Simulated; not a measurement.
# CdI2: convergence and level of theory in optics

Settings are changed, step by step, from a base run on CdI2. The cell comes from an older database entry, whose edges can differ from later determinations, mostly by under a per cent.

Calculated with an electronic-structure code; DFT, PBE, plane-wave PAW, default files, scalar-relativistic, independent-particle optical response without local fields.

In doubt: masses and optical values from hybrid runs of this build are listed as unsure, which bears on optical spectra.

## Step 1: The structure

It takes space group P-3m1 (No. 164, trigonal). The conventional cell has a = 4.244 Å, b = 4.244 Å, c = 6.859 Å, α = 90.00°, β = 90.00°, γ = 120.00°. Nearest to I lie 3 Cd at 2.99 Å. Nearest to Cd lie 6 I at 2.99 Å. Farther neighbours and most contacts between anions are not listed.

## Step 2: Spectrum

With the density converged, the vertical transitions are summed over the zone.

input.yaml reads:

```yaml
crystal:
  lattice:
    - [4.244, 0.0, 0.0]
    - [-2.122, 3.6754118137, 0.0]
    - [0.0, 0.0, 6.859]
  atoms:
    - { symbol: I, position: [0.6666666667, 0.3333333333, 0.7508] }
    - { symbol: I, position: [0.3333333333, 0.6666666667, 0.2492] }
    - { symbol: Cd, position: [0.0, 0.0, 0.0] }
kpoints:
  mp_grid: { grid: [6, 6, 4] }
scf:
  occupations: { method: fixed }
hamiltonian:
  xc: pbe
  pseudopotentials: { kind: paw }
output:
  optics:
    e_range: [0, 20]
    de: 0.05
    sigma: 0.1
    nscf_kmesh: { grid: [9, 9, 4] }
    bands: { spectra_wanted_up_to: 20 }
```

Command:

```
$ dft run input.yaml --threads 4 --pin off --max-ram 8192MiB --backend cpu --events-out ev --progress --plain --runs-dir out
```

Numbers of over 12 decimals in the logs are rounded to 6 here.

Log:

```text
[...]
Crystal: 3 atoms, lattice volume = 106.990 Å³
Basis set: ecut = 420 eV, 2081 PW (Γ)
Bands: 33, of which v1, the nominal top of the filled ones, is band 27 counted from 1 (26 counted from 0)
[...]
Space group: P-3m1 (ITA 164), of the structure as read, at distance tolerance 4.7e-5 Å
k-points: 24 of 144
[...]
preconditioner: auto → Resta (q_TF=auto, 2.434 Å⁻¹)  ε∞=3.5  [insulator: Δε(μ)=2.397 eV  Ē_g=11.603 eV  n_scr=22 (ndim 8)  ℏωp=18.3 eV  f_vac=0.132  ε∞_Penn≈3.5]
[...]
SCF 1 converged in 10 iterations: F = -23281.988080 eV  dr2 = 4.41e-12
[...]
SCF converged after 10 iterations
Free energy (F): -23281.988080 eV
[...]
Fermi energy:    6.230244 eV
[...]
(head of the table of spectra)
# eps_inf(xx yy zz) = 6.092512 6.092512 5.917323
# eps_inf_bands = all
# eps_inf_summed_bands(xx yy zz) = 6.020774 6.020774 5.845032
# eps_inf_completed(xx yy zz) = 6.092512 6.092512 5.917323
# k_sum = mesh_cells
# eps2_relative_error = 0.0006
# eps_inf_relative_error = 0.0038
# f_sum_n_eff(xx yy zz) = 33.500637 33.500637 33.475057 of n_electrons = 54.000000
# f_sum_n_eff_momentum_only(xx yy zz) = 17.485388 17.485388 17.424967
# n_bands = 76
# n_bands_set_by = photon_energy
# valid_up_to_ev = 28.370207
# evaluated_top_ev = 132.150000
# all_electron_strengths = true
# band_completion = completed
# lanczos_steps = 7
# wanted_up_to_ev = 20.000000
# change_inside_cells = 0.0008 (estimated)
```

The job ended after 88 s (4 threads of Arm Neoverse V1, shared host; peak memory 1.4 GiB; 5.7 min of CPU time).

This step gave:

| Item | Value |
| --- | --- |
| electronic dielectric constant ε∞, mean over x, y and z (by symmetry where fewer were run) | 6.034 |
| absorption onset, first axis (α over 10⁴ cm⁻¹, or the direct gap if that lies higher) | 2.669 eV |
| main peak of Im epsilon, first axis | 5.391 eV |
| centre of weight of the strongest loss peak in the window | 16.41 eV |
| photocurrent from vertical transitions in a film 500 nm thick on a perfect mirror (two passes), AM1.5G, no front reflection, all carriers collected | 4.310 mA/cm² |
| least direct gap on the mesh | 2.631 eV |
| bands summed | 76 |
| spectra valid up to | 28.37 eV |
| program's estimate of the k-sum error in Im epsilon | 0.06 % |
| electrons in the f-sum | 33.50 |

The Im ε has structure finer than the step of the table below, so its rows give means over 1 eV, whole bins alone (the curve runs from 0 to 20 eV). Peaks (eV: height): E ∥ x or y 4.0: 10.2, 5.4: 10.5, 6.5: 7.41, 8.1: 6.40; E ∥ z 3.5: 5.53, 4.5: 5.25, 5.7: 11.8, 6.8: 9.72, 8.1: 4.86.

Table of Im ε by photon energy; means over each step:

```tsv
photon energy (eV)	E ∥ x or y	E ∥ z
2	5.4e-5	3.7e-4
3	1.66	3.04
4	7.86	4.62
5	7.30	5.16
6	7.39	9.34
7	5.69	7.43
8	5.16	4.15
9	2.93	3.35
10	2.19	2.03
11	1.43	1.57
12	1.10	1.02
13	1.05	1.09
14	1.05	0.986
15	0.619	0.692
16	0.482	0.471
17	0.484	0.452
18	0.444	0.452
19	0.404	0.398
```

## Step 3: Base functional on a coarse mesh, 6×6×4

To tell the functional's effect from that of the sum over k, the base functional is repeated as a sum at the points of a coarse mesh.

input.yaml, the sections that differ from step 2:

```yaml
kpoints:
  mp_grid: { grid: [5, 5, 3] }
scf:
  occupations: { method: fixed }
  n_extra_bands: 14
output:
  optics:
    e_range: [0, 12]
    de: 0.05
    sigma: 0.2
    nscf_kmesh: { grid: [6, 6, 4] }
    kdotp_interpolation: "off"
    bands: scf
# crystal, hamiltonian: as in step 2
```

Log:

```text
[...]
Crystal: 3 atoms, lattice volume = 106.990 Å³
Basis set: ecut = 420 eV, 2081 PW (Γ)
Bands: 41, of which v1, the nominal top of the filled ones, is band 27 counted from 1 (26 counted from 0)
[...]
k-points: 12 of 75
[...]
SCF 1 converged in 10 iterations: F = -23281.982854 eV  dr2 = 2.62e-12
[...]
SCF converged after 10 iterations
Free energy (F): -23281.982854 eV
[...]
Fermi energy:    6.210242 eV
[...]
(head of the table of spectra)
# eps_inf(xx yy zz) = 5.979606 5.979606 5.712631
# eps_inf_bands = summed_by_request
# eps_inf_summed_bands(xx yy zz) = 5.979606 5.979606 5.712631
# k_sum = mesh_points (output.optics.kdotp_interpolation: off)
# eps_inf_relative_error = 0.0253
# f_sum_n_eff(xx yy zz) = 17.684620 17.684620 17.578236 of n_electrons = 54.000000
# f_sum_n_eff_momentum_only(xx yy zz) = 13.400881 13.400881 13.234773
# n_bands = 41
# valid_up_to_ev = 10.841821
# loss_band_truncation_warned_of = loss_summed_bands_xx loss_summed_bands_yy loss_summed_bands_zz
# evaluated_top_ev = 118.100000
# all_electron_strengths = true
```

Wall time 3.4 s (4 threads); peak memory 0.38 GiB; 11 s of CPU time.

This step gave:

* electronic dielectric constant ε∞, mean over x, y and z (by symmetry where fewer were run): 5.891
* least direct gap on the mesh: 2.630 eV
* bands summed: 41
* spectra valid up to: 10.84 eV
* electrons in the f-sum: 17.68

The sum runs over mesh points 0.28 Å⁻¹ apart with no interpolation, so peaks are partly noise of the mesh and static values carry its error.

The runs together, line E ∥ x or y. Im ε, E ∥ x or y against photon energy; read off at these points:

```tsv
photon energy (eV)	base run	base functional on a coarse mesh, 6×6×4
2.00	0	0
2.50	0.00177	0.240
3.00	1.54	1.21
3.50	4.19	4.19
3.90	10.1	10.6
4.00	9.83	9.76
4.50	7.27	6.40
5.00	5.45	8.70
5.20	9.64	11.4
5.40	10.5	10.1
5.50	10.2	9.65
6.00	6.14	4.55
6.50	7.41	6.43
7.00	5.03	7.65
7.50	5.26	4.68
8.00	6.26	6.78
8.50	3.59	3.58
9.00	2.66	2.7
9.50	2.92	2.92
10.00	2.04	2.00
10.50	1.75	1.65
11.00	1.37	-
11.50	1.25	-
12.00	1.09	-
12.50	1.13	-
13.00	1.07	-
13.50	0.999	-
14.00	1.07	-
14.50	0.875	-
15.00	0.573	-
15.50	0.51	-
16.00	0.461	-
16.50	0.533	-
17.00	0.454	-
17.50	0.481	-
18.00	0.427	-
18.50	0.454	-
19.00	0.397	-
19.50	0.370	-
20.00	0.334	-
```

ε∞ goes from 6.03 to 5.89 and the least direct gap stays at 2.63 eV, in 3.8 % of the base run's time. The lines are 0.2 eV wide here and 0.1 eV there, which moves peaks by itself. This run lacks the estimate for the higher bands; the summed bands alone gave 5.96 in the other.

## Step 4: Hybrid HSE06

A hybrid functional mixes in exact exchange, which opens the gap towards quasiparticle values at a higher cost.

This step: DFT, HSE06, plane-wave PAW, default files, scalar-relativistic, independent-particle optical response without local fields.

Changes to input.yaml since step 3:

```diff
@@ -15,3 +15,3 @@
 hamiltonian:
-  xc: pbe
+  xc: hse06
   pseudopotentials: { kind: paw }
@@ -23,3 +23,2 @@
     nscf_kmesh: { grid: [6, 6, 4] }
-    kdotp_interpolation: "off"
     bands: scf
```

Log:

```text
[...]
Crystal: 3 atoms, lattice volume = 106.990 Å³
Basis set: ecut = 420 eV, 2081 PW (Γ)
Bands: 41, of which v1, the nominal top of the filled ones, is band 27 counted from 1 (26 counted from 0)
[...]
k-points: 12 of 75
[...]
SCF 3 converged in 6 iterations: F = -23295.254754 eV  dr2 = 8.38e-12
[...]
SCF 4 converged in 3 iterations: F = -23295.254754 eV  dr2 = 6.82e-12
[...]
Free energy (F): -23295.254754 eV
[...]
Fermi energy:    5.564054 eV
[...]
(head of the table of spectra)
# eps_inf(xx yy zz) = 4.769072 4.769072 4.591659
# eps_inf_bands = summed_by_request
# eps_inf_summed_bands(xx yy zz) = 4.769072 4.769072 4.591659
# k_sum = mesh_points (a hybrid's exchange is known at the k-points alone)
# f_sum_n_eff(xx yy zz) = 19.443001 19.443001 19.345244 of n_electrons = 54.000000
# f_sum_n_eff_momentum_only(xx yy zz) = 11.860819 11.860819 11.743235
# n_bands = 41
# valid_up_to_ev = 9.398547
[...]
# evaluated_top_ev = 124.700000
# all_electron_strengths = true
```

Wall time 22 min (4 threads); peak memory 2.1 GiB.

Read-outs, printed or worked out from the files:

* electronic dielectric constant ε∞, mean over x, y and z (by symmetry where fewer were run): 4.710
* least direct gap on the mesh: 3.658 eV
* spectra valid up to: 9.399 eV
* electrons in the f-sum: 19.44

The sum runs over mesh points 0.28 Å⁻¹ apart with no interpolation, so peaks are partly noise of the mesh and static values carry its error.

The runs together, line E ∥ x or y. Im ε, E ∥ x or y against photon energy; read off at these points:

```tsv
photon energy (eV)	yardstick	hybrid HSE06
2.00	0	0
2.50	0.240	0
3.00	1.21	0
3.50	4.19	0.149
3.90	10.6	1.06
4.00	9.76	0.874
4.50	6.40	2.98
5.00	8.70	8.29
5.20	11.4	7.12
5.50	9.65	6.98
6.00	4.55	8.04
6.15	4.96	12.1
6.40	6.81	7.89
6.50	6.43	7.87
7.00	7.65	4.09
7.50	4.68	6.34
8.00	6.78	7.39
8.50	3.58	5.11
9.00	2.7	6.34
9.50	2.92	-
10.00	2.00	-
10.50	1.65	-
```

Against “base functional on a coarse mesh, 6×6×4”: ε∞ goes from 5.89 to 4.71 and the least direct gap goes from 2.63 to 3.66 eV, at 392 times that run's time.

## Step 5: Functional LDA

Another local or semilocal functional on the same cell shows how much of the result is the choice of functional.

This step: DFT, LDA, plane-wave PAW, default files, scalar-relativistic, independent-particle optical response without local fields.

input.yaml reads:

```yaml
crystal:
  lattice:
    - [4.244, 0.0, 0.0]
    - [-2.122, 3.6754118137, 0.0]
    - [0.0, 0.0, 6.859]
  atoms:
    - { symbol: I, position: [0.6666666667, 0.3333333333, 0.7508] }
    - { symbol: I, position: [0.3333333333, 0.6666666667, 0.2492] }
    - { symbol: Cd, position: [0.0, 0.0, 0.0] }
kpoints:
  mp_grid: { grid: [6, 6, 4] }
scf:
  occupations: { method: fixed }
hamiltonian:
  xc: lda
  pseudopotentials: { kind: paw }
output:
  optics:
    e_range: [0, 20]
    de: 0.05
    sigma: 0.1
    nscf_kmesh: { grid: [9, 9, 4] }
    bands: { spectra_wanted_up_to: 20 }
```

Log:

```text
[...]
Crystal: 3 atoms, lattice volume = 106.990 Å³
Basis set: ecut = 420 eV, 2081 PW (Γ)
Bands: 33, of which v1, the nominal top of the filled ones, is band 27 counted from 1 (26 counted from 0)
[...]
k-points: 24 of 144
[...]
SCF 1 converged in 10 iterations: F = -22831.184123 eV  dr2 = 3.19e-12
[...]
SCF converged after 10 iterations
Free energy (F): -22831.184123 eV
[...]
Fermi energy:    5.946282 eV
[...]
(head of the table of spectra)
# eps_inf(xx yy zz) = 6.469174 6.469174 6.288862
# eps_inf_bands = all
# eps_inf_summed_bands(xx yy zz) = 6.397040 6.397040 6.216144
# eps_inf_completed(xx yy zz) = 6.469174 6.469174 6.288862
# k_sum = mesh_cells
# eps2_relative_error = 0.0006
# eps_inf_relative_error = 0.0038
# f_sum_n_eff(xx yy zz) = 33.610237 33.610237 33.582983 of n_electrons = 54.000000
# f_sum_n_eff_momentum_only(xx yy zz) = 17.545190 17.545190 17.483500
# n_bands = 76
# n_bands_set_by = photon_energy
# valid_up_to_ev = 28.219012
# evaluated_top_ev = 131.700000
# all_electron_strengths = true
# band_completion = completed
# lanczos_steps = 7
# wanted_up_to_ev = 20.000000
# change_inside_cells = 0.0008 (estimated)
```

It took 90 s on 4 threads; peak memory 1.4 GiB; 5.7 min of CPU time.

Numbers from this step:

| Quantity | Value |
| --- | --- |
| electronic dielectric constant ε∞, mean over x, y and z (by symmetry where fewer were run) | 6.409 |
| absorption onset, first axis (α over 10⁴ cm⁻¹, or the direct gap if that lies higher) | 2.453 eV |
| main peak of Im epsilon, first axis | 3.769 eV |
| centre of weight of the strongest loss peak in the window | 16.27 eV |
| photocurrent from vertical transitions in a film 500 nm thick on a perfect mirror (two passes), AM1.5G, no front reflection, all carriers collected | 7.089 mA/cm² |
| least direct gap on the mesh | 2.357 eV |
| bands summed | 76 |
| spectra valid up to | 28.22 eV |
| electrons in the f-sum | 33.61 |

The Im ε, E ∥ x or y has structure finer than the step of the table below, so its rows give means over 0.5 eV, whole bins alone (the curve runs from 0 to 20 eV). Peaks (eV: height): base run 3.95: 10.2, 5.40: 10.5, 6.50: 7.41, 8.05: 6.40; functional LDA 3.75: 10.8, 5.10: 10.6, 6.35: 7.48, 7.95: 6.23.

The runs together, line E ∥ x or y. The Im ε, E ∥ x or y by photon energy; means over each step:

```tsv
photon energy (eV)	base run	functional LDA
2.0	0	1.8e-4
2.5	0.0833	0.638
3.0	1.52	2.56
3.5	4.25	6.68
4.0	9.15	9.20
4.5	7.02	6.31
5.0	6.44	8.94
5.5	9.98	9.37
6.0	6.66	5.99
6.5	6.75	6.77
7.0	5.39	5.02
7.5	5.12	4.95
8.0	5.56	5.45
8.5	3.78	3.28
9.0	2.77	2.85
9.5	2.82	2.66
10.0	2.10	2.01
10.5	1.76	1.61
11.0	1.39	1.36
11.5	1.24	1.16
12.0	1.08	1.07
12.5	1.10	1.12
13.0	1.06	0.999
13.5	0.998	1.01
14.0	1.08	1.08
14.5	0.893	0.803
15.0	0.587	0.548
15.5	0.502	0.488
16.0	0.466	0.478
16.5	0.513	0.503
17.0	0.463	0.458
17.5	0.474	0.480
18.0	0.432	0.458
18.5	0.447	0.445
19.0	0.399	0.410
19.5	0.371	0.371
```

ε∞ goes from 6.03 to 6.41, the least direct gap goes from 2.63 to 2.36 eV, the onset goes from 2.67 to 2.45 eV and the main peak, at 5.39 eV before, now lies at 3.77 eV, at about the same cost.

## Step 6: Spin-orbit coupling

Does spin-orbit coupling matter here? It needs spinor wave functions, so it costs several times more.

This step: DFT, PBE, plane-wave PAW, default files, with spin-orbit coupling, independent-particle optical response without local fields.

Changes to input.yaml since step 5:

```diff
@@ -14,4 +14,7 @@
 hamiltonian:
-  xc: lda
-  pseudopotentials: { kind: paw }
+  xc: pbe
+  pseudopotentials: { kind: paw_fr }
+magnetization:
+  noncollinear: true
+  spin_orbit: true
 output:
```

Log:

```text
[...]
Crystal: 3 atoms, lattice volume = 106.990 Å³
Basis set: ecut = 420 eV, 2081 PW (Γ)
Bands: 66, of which v1, the nominal top of the filled ones, is band 54 counted from 1 (53 counted from 0)
[...]
k-points: 24 of 144
[...]
SCF 1 converged in 12 iterations: F = -23290.768098 eV  dr2 = 5.44e-12
[...]
SCF converged after 12 iterations
Magnetization: |M| = 0.0000 μB,  M = (+0.0000, +0.0000, +0.0000) μB
[...]
Free energy (F): -23290.768098 eV
[...]
Fermi energy:    6.575521 eV
[...]
(head of the table of spectra)
# eps_inf(xx yy zz) = 6.193186 6.193186 5.984570
# eps_inf_bands = all
# eps_inf_summed_bands(xx yy zz) = 6.119854 6.119854 5.910943
# eps_inf_completed(xx yy zz) = 6.193186 6.193186 5.984570
# k_sum = mesh_cells
# eps2_relative_error = 0.0013
# eps_inf_relative_error = 0.0038
# f_sum_n_eff(xx yy zz) = 33.203635 33.203635 33.231253 of n_electrons = 54.000000
# f_sum_n_eff_momentum_only(xx yy zz) = 17.417146 17.417146 17.371432
# n_bands = 151
# n_bands_set_by = photon_energy
# valid_up_to_ev = 28.060395
# evaluated_top_ev = 132.150000
# all_electron_strengths = true
# band_completion = completed
# lanczos_steps = 7
# wanted_up_to_ev = 20.000000
# change_inside_cells = 0.0007 (estimated)
```

Elapsed: 17 min, on 4 threads; peak memory 3.6 GiB.

This step gave:

| Property | Result |
| --- | --- |
| electronic dielectric constant ε∞, mean over x, y and z (by symmetry where fewer were run) | 6.124 |
| absorption onset, first axis (α over 10⁴ cm⁻¹, or the direct gap if that lies higher) | 2.427 eV |
| main peak of Im epsilon, first axis | 5.086 eV |
| photocurrent from vertical transitions in a film 500 nm thick on a perfect mirror (two passes), AM1.5G, no front reflection, all carriers collected | 7.400 mA/cm² |
| least direct gap on the mesh | 2.332 eV |
| bands summed | 151 |
| spectra valid up to | 28.06 eV |
| program's estimate of the k-sum error in Im epsilon | 0.13 % |
| electrons in the f-sum | 33.20 |

The Im ε, E ∥ x or y has structure finer than the step of the table below, so its rows give means over 1 eV, whole bins alone (the curve runs from 0 to 20 eV). Peaks (eV: height): base run 4.0: 10.2, 5.4: 10.5, 6.5: 7.41, 8.1: 6.40; spin-orbit coupling 4.3: 8.25, 5.1: 9.58, 5.8: 9.35.

The runs together, line E ∥ x or y. The Im ε, E ∥ x or y by photon energy; means over each step:

```tsv
photon energy (eV)	base run	spin-orbit coupling
1	0	0
2	5.4e-5	0.0426
3	1.66	2.65
4	7.86	7.26
5	7.30	7.17
6	7.39	7.53
7	5.69	5.43
8	5.16	4.89
9	2.93	3.09
10	2.19	2.14
11	1.43	1.51
12	1.10	1.13
13	1.05	1.05
14	1.05	1.01
15	0.619	0.663
16	0.482	0.489
17	0.484	0.480
18	0.444	0.457
19	0.404	0.406
```

ε∞ goes from 6.03 to 6.12, the least direct gap goes from 2.63 to 2.33 eV, the onset goes from 2.67 to 2.43 eV and the main peak goes from 5.39 to 5.09 eV, at 12 times the base run's time.

## Step 7: Runs side by side

Times are for 4 threads of Arm Neoverse V1, shared host. The series side by side:

```tsv
no.	run	electronic dielectric constant ε∞, mean over x, y and z (by symmetry where fewer were run)	least direct gap on the mesh (eV)	time	memory (GiB)
1	spectrum	6.034	2.631	88 s	1.4
2	base functional on a coarse mesh, 6×6×4 (k not converged)	5.891	2.630	3.4 s	0.38
3	hybrid HSE06 (k not converged)	4.710	3.658	22 min	2.1
4	functional LDA	6.409	2.357	90 s	1.4
5	spin-orbit coupling	6.124	2.332	17 min	3.6
```

## Step 8: Results

| Quantity | Value |
| --- | --- |
| electronic dielectric constant ε∞, mean over x, y and z (by symmetry where fewer were run) (independent particles) | 6.03 |
| absorption onset, first axis (α over 10⁴ cm⁻¹, or the direct gap if that lies higher) | 2.67 eV |
| main peak of Im epsilon, first axis | 5.39 eV |
| centre of weight of the strongest loss peak in the window, first axis | 16.4 eV |
| photocurrent from vertical transitions in a film 500 nm thick on a perfect mirror (two passes), AM1.5G, no front reflection, all carriers collected | 4.31 mA/cm² |

ε∞ moves most in “hybrid HSE06, against base functional on a coarse mesh, 6×6×4” (-20 %), “functional LDA” (+6 %) and “spin-orbit coupling” (+1 %). The absorption coefficient passes 10⁴ cm⁻¹ at 2.67 eV, inside the visible range. Across the runs of step 7 the electronic dielectric constant ε∞, mean over x, y and z (by symmetry where fewer were run) runs from 4.71 (hybrid HSE06 (k not converged)) to 6.41 (functional LDA), while the wall time spans a factor of 392. Excitons and phonon-assisted transitions are missing, and so are local fields; PBE gaps are as a rule too small, which pulls the onset down and ε∞ up. In the base run ε includes the program's bounded estimate of what the bands above those summed add. Spin-orbit coupling is left out of the base run although heavy atoms are present.

[Logs are printed without paths, hosts, clocks, repeated set-up lines and the standing remarks that a program may print on its own settings, such as how far it seeks lower states.]

[Hosts, paths, dates, database ids (printed as entryN), source tags and the programs' standing remarks are cut or masked in the printed files.]
